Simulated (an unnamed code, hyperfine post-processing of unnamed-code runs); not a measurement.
# A contact shift by hand: 7Li in LiMnF4

A spin-polarised calculation (DFT, r2SCAN, plane-wave PAW, default files (PAW set soft_2), collinear spin, scalar-relativistic; the unnamed code) with all Mn moments parallel (S = 2 each) puts a spin density ρ↑ − ρ↓ of 0.005357 e/Å³, counted along the moments, at one Li nucleus (6 Mn through links of 125° (4) and 134° (2)). Take g = 2, spin-only moments and Θ = 0 K (a pure Curie law); γ/2π of 7Li is 16.5483 MHz/T.

**Task.** Find the contact field, the hyperfine constant and the contact shift at 340 K and 290 K, supposing that the crystal is a paramagnet with these local moments at both.

1. A spin density ρ_s carries a moment density μB ρ_s, and the contact field is B_c = (2μ₀/3) μB ρ_s. For 1 e/Å³ that is 7.769 T, so B_c = 0.04162 T.

2. With H = A S·I summed over the ions, A = γB_c/(2πS) = 16.5483 × 0.04162 / 2 = 0.344 MHz.

3. In a field B0 the paramagnet reaches only a fraction of saturation, M/M_sat = g μB (S + 1) B0 / [3 k_B (T − Θ)]. At 340 K this is 3.9513e-03 per tesla, or 4.62 % at 11.7 T.

4. The shift is that fraction of B_c over B0, so B0 drops out: δ = 0.04162 × 3.9513e-03 × 10⁶ = 164 ppm at 340 K.

5. At 290 K it scales by (340 − Θ)/(290 − Θ) = 1.172, to 193 ppm.

6. The sign says that the spin at the nucleus is parallel to the Mn moments, as where half-filled orbitals delocalise onto the site. Over this level and the 2 others of the session's ladder with the same moment and an open gap (any hybrids aside), the field runs from 0.0340 to 0.0416 T. Spin flips in this cell gave a rough Θ of 72 K, not relied on, which would scale the first shift by 1.27. Orbital and pseudocontact parts are not included.

Measured cost: 40 s on 4 threads of Arm Neoverse N1, shared host (unnamed code, SCF and fields at the nuclei, r2SCAN, spin-polarised, LiMnF4, 12 atoms, k-mesh 4×4×3, cutoff 500 eV).

[Hosts, paths, dates, database ids (printed as entryN), source tags and the programs' standing remarks are cut or masked in the printed files.]
